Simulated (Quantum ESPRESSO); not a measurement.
# HRh with spin–orbit coupling along several axes

Wanted: the anisotropy energy of HRh and its cost.

Calculated with Quantum ESPRESSO 7.5; PBE; plane waves with PseudoDojo 0.4.1 SR PBE standard potentials, then spin–orbit coupling on the fully relativistic files of the same set.

Report form: the programs' logs are mostly left out.

### Step 1. The structure

The structure is cubic, space group Fm-3m (No. 225). Conventional cell: a = 4.025 Å, b = 4.025 Å, c = 4.025 Å, α = 90.00°, β = 90.00°, γ = 90.00°. Nearest to H lie 6 Rh at 2.01 Å. Nearest to Rh lie 6 H at 2.01 Å. Farther neighbours are not listed.

The cell comes from Materials Project 2023-11-01, a database of computed structures, and need not be the stable phase.

The settings of this session are cheaper than careful work needs (see the inputs), so it shows what such settings give, not the properties of the crystal.

### Step 2. Collinear run on scalar-relativistic files

File pw.in:

```
&CONTROL
  calculation = 'scf'
  prefix = 'pwscf'
  outdir = './tmp'
  pseudo_dir = './pseudo'
  disk_io = 'low'
/
&SYSTEM
  ibrav = 0
  celldm(1) = 8
  nat = 2
  ntyp = 2
  ecutwfc = 66
  nbnd = 16
  occupations = 'smearing'
  smearing = 'fd'
  degauss = 0.00367493
  nspin = 2
  starting_magnetization(1) = 0
  starting_magnetization(2) = 0.0588
/
&ELECTRONS
  conv_thr = 4d-11
  electron_maxstep = 150
  mixing_beta = 0.3
  diagonalization = 'paro'
/
ATOMIC_SPECIES
H       1.0080 H.upf
Rh    102.9055 Rh.upf
CELL_PARAMETERS alat
   0.0000000000000    0.4753792397744    0.4753792397744
   0.4753792397744    0.0000000000000    0.4753792397744
   0.4753792397744    0.4753792397744    0.0000000000000
ATOMIC_POSITIONS crystal
H       0.5000000000    0.5000000000    0.5000000000
Rh      0.0000000000    0.0000000000    0.0000000000
K_POINTS automatic
12 12 12 0 0 0
```

The run is started by

```
OMP_NUM_THREADS=1 mpirun -n 4 pw.x -nk 4 -in pw.in > pw.out
```

The job ended after 25 s (4 MPI ranks of Arm Neoverse V1, shared host; peak memory 0.22 GiB; 99 s of CPU time).

Spin moment in the atom's sphere by atom:

```csv
atom,spin moment in the atom's sphere (μB)
H1,-0.003
Rh2,0.170
```

Read from the output:

| Property | Result |
| --- | --- |
| smearing term TS | 0.01790 eV |
| magnetization | 0.198 μB |
| absolute magnetization | 0.21 μB |
| final state | ferromagnetic |

### Step 3. One pass along [001] on 16×16×16

Each pass runs in a folder of its own that holds a copy of a collinear save from that input. The collinear spin density is turned to the axis, and its potential is diagonalised once with spin–orbit coupling on fully relativistic PseudoDojo files; the sums over occupied states, with the smearing term, are then compared.

File pass.in:

```
&CONTROL
  calculation = 'nscf'
  prefix = 'pwscf'
  outdir = './tmp'
  pseudo_dir = './pseudo_fr'
  disk_io = 'nowf'
/
&SYSTEM
  ibrav = 0
  celldm(1) = 8
  nat = 2
  ntyp = 2
  ecutwfc = 66
  nbnd = 30
  occupations = 'smearing'
  smearing = 'fd'
  degauss = 0.00367493
  noncolin = .true.
  lspinorb = .true.
  lforcet = .true.
  starting_magnetization(1) = 0
  angle1(1) = 0
  angle2(1) = 0
  starting_magnetization(2) = 0.0588
  angle1(2) = 0
  angle2(2) = 0
/
&ELECTRONS
  conv_thr = 4d-11
  electron_maxstep = 150
  mixing_beta = 0.3
  diagonalization = 'paro'
  startingpot = 'file'
  startingwfc = 'random'
  diago_thr_init = 1d-09
  diago_full_acc = .true.
/
ATOMIC_SPECIES
H       1.0080 H.upf
Rh    102.9055 Rh.upf
CELL_PARAMETERS alat
   0.0000000000000    0.4753792397744    0.4753792397744
   0.4753792397744    0.0000000000000    0.4753792397744
   0.4753792397744    0.4753792397744    0.0000000000000
ATOMIC_POSITIONS crystal
H       0.5000000000    0.5000000000    0.5000000000
Rh      0.0000000000    0.0000000000    0.0000000000
K_POINTS automatic
16 16 16 0 0 0
```

The run is started by

```
OMP_NUM_THREADS=1 mpirun -n 4 pw.x -nk 4 -in pass.in > pass.out
```

Elapsed: 78 s, on 4 MPI ranks; peak memory 0.21 GiB.

### Step 4. One pass along [111] on 16×16×16

pass.in: that of step 3 with these lines changed.

```diff
@@ -21,7 +21,7 @@
   starting_magnetization(1) = 0
-  angle1(1) = 0
-  angle2(1) = 0
+  angle1(1) = 54.7356
+  angle2(1) = 45
   starting_magnetization(2) = 0.0588
-  angle1(2) = 0
-  angle2(2) = 0
+  angle1(2) = 54.7356
+  angle2(2) = 45
 /
```

It took 94 s on 4 MPI ranks; peak memory 0.21 GiB; 6.2 min of CPU time.

### Step 5. One pass along [110] on 16×16×16

pass.in: that of step 4 with these lines changed.

```diff
@@ -21,6 +21,6 @@
   starting_magnetization(1) = 0
-  angle1(1) = 54.7356
+  angle1(1) = 90
   angle2(1) = 45
   starting_magnetization(2) = 0.0588
-  angle1(2) = 54.7356
+  angle1(2) = 90
   angle2(2) = 45
```

Wall time 2.3 min (4 MPI ranks); peak memory 0.21 GiB; 9.3 min of CPU time.

### Step 6. The smearing term

The sum of energies times occupations is what pw.x prints as eband (for fewer than 100 k points). With Fermi–Dirac smearing the quantity to compare holds −TS as well, computed here from the energies and weights in the run's XML file (meV a cell, from the first axis, mesh 16×16×16):

```csv
axis,plain sum,−TS,free energy
[001],0.0000,0.0000,0.0000
[111],-0.0014,0.0012,-0.0002
[110],-0.0010,0.0008,-0.0002
```

### Step 7. The axes together

A pass yields neither state nor moment: for the force theorem these columns are the collinear run's. Anisotropy, by row:

```csv
way,mesh,axis,state,energy less the first axis' (meV a primitive cell),largest spin moment (μB),CPU time (s)
force theorem,16x16x16,[001],ferromagnetic,0,0.1696,311.8
force theorem,16x16x16,[111],ferromagnetic,0,0.1696,374.6
force theorem,16x16x16,[110],ferromagnetic,0,0.1696,559.8
```

### Step 8. What came out

```yaml
state: ferromagnetic
largest_spin_moment: 0.170 μB
easy_axis_of_those_tried_on_this_mesh: not resolved
energy_along_111_less_001_force_theorem: -2.2e-4 meV a primitive cell, -0.0022 MJ/m³
```

In words: On 16×16×16, leaving out the smearing term would shift a difference by 0.0012 meV, against 2.2e-4 meV for the largest. Differences this small usually change with the mesh, so the easy axis is taken as not resolved. One mesh cannot show that the size is converged, and with itinerant moments even the sign can change with the mesh. Shape anisotropy is not included. The moments were started parallel in the primitive cell; if the crystal orders otherwise, its anisotropy is another. The cutoff lies under the 88 Ry that these files are usually run at.

[Logs and program files are shortened in this print: banners, set-up blocks, solver, clock and traceback lines can be left out without a mark of their own.]

[Logs are printed without paths, hosts, clocks, repeated set-up lines and the standing remarks that a program may print on its own settings, such as how far it seeks lower states.]

[Hosts, paths, dates, database ids (printed as entryN), source tags and the programs' standing remarks are cut or masked in the printed files.]

[Where a cell is said to come from a database of computed structures, the database is the Materials Project.]
